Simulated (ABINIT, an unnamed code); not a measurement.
Ba2H3I (P-3m1), treated twice.

```xyz
6
Lattice="4.5364 0.0000 0.0000 -2.2682 3.9286 0.0000 0.0000 0.0000 8.1196" Properties=species:S:1:pos:R:3 pbc="T T T"
Ba    2.2682    1.3095    5.5596
Ba    0.0000    2.6191    2.5599
H     2.2682    1.3095    2.8914
H     0.0000    2.6191    5.2282
H     0.0000    0.0000    4.0598
I     0.0000    0.0000    0.0000
```

The cell and positions are those that the Materials Project relaxed with its own functionals (PBE, PBE+U or r2SCAN), kept fixed. Spin-orbit coupling is left out unless a run names it.

The first (ABINIT, G0W0 on LDA, norm-conserving files, 3×3×1 mesh, 110 bands, screening to 114.3 eV, Godby-Needs plasmon pole) moved the gap on the mesh from 2.31 eV to 3.91 eV.

Q: What gap does the second give (ABINIT, one-shot COHSEX on LDA, norm-conserving files, 3×3×1 mesh, 110 bands, screening to 114.3 eV, static)?

4.72 eV, that is +0.80 eV from the first. The static limit lacks the factor Z and usually overshoots.

In the one-shot COHSEX run levels were corrected at 2 k points alone, so a gap called «on the mesh» is the least over those, and an edge elsewhere would be missed.

A denser mesh or path gives a starting gap of 1.96 eV: the GW mesh misses a band edge, so its gaps are not the fundamental one.

Wall times in the study that this comes from, which may hold more runs than are used here (ABINIT, LDA, Ba2H3I, 6 atoms, cutoff 31 Ha), all on 1 thread of Arm Neoverse V2, shared host:

| run | k-mesh | bands | screening cutoff | frequencies | wall time |
| --- | --- | --- | --- | --- | --- |
| SCF | 6×6×4 | – | – | – | 2.2 min |
| states at fixed density | 3×3×1 | 274 | – | – | 4 min |
| screening | 3×3×1 | 110 | 4.2 Ha | plasmon pole | 29 s |
| G0W0 self-energy | 3×3×1 | 110 | 4.2 Ha | plasmon pole | 22 s |
| one-shot COHSEX self-energy | 3×3×1 | 110 | 4.2 Ha | – | 3.4 s |

Each time is that of one step. Some steps read the files of earlier runs, which need not all be listed here.

[Paths, hosts, dates, memory and timing lines, banners, echoed tables and standing remarks are left out of the program output.]

[Logs are printed without paths, hosts, clocks, repeated set-up lines and the standing remarks that a program may print on its own settings, such as how far it seeks lower states.]

[Runs of the session that timed out or met a known fault of the program may be left out.]

[Hosts, paths, dates, database ids (printed as entryN), source tags and the programs' standing remarks are cut or masked in the printed files.]

[G0W0 gaps are taken among the corrected bands and points alone; a level outside them can change the order at an edge.]

[Where the unnamed code stands beside ABINIT at settings called matched, ABINIT's density can come from a denser mesh and the files from another edition; pairs whose starting gaps differed by over 0.03 eV were left out, so agreement reads better than it is.]
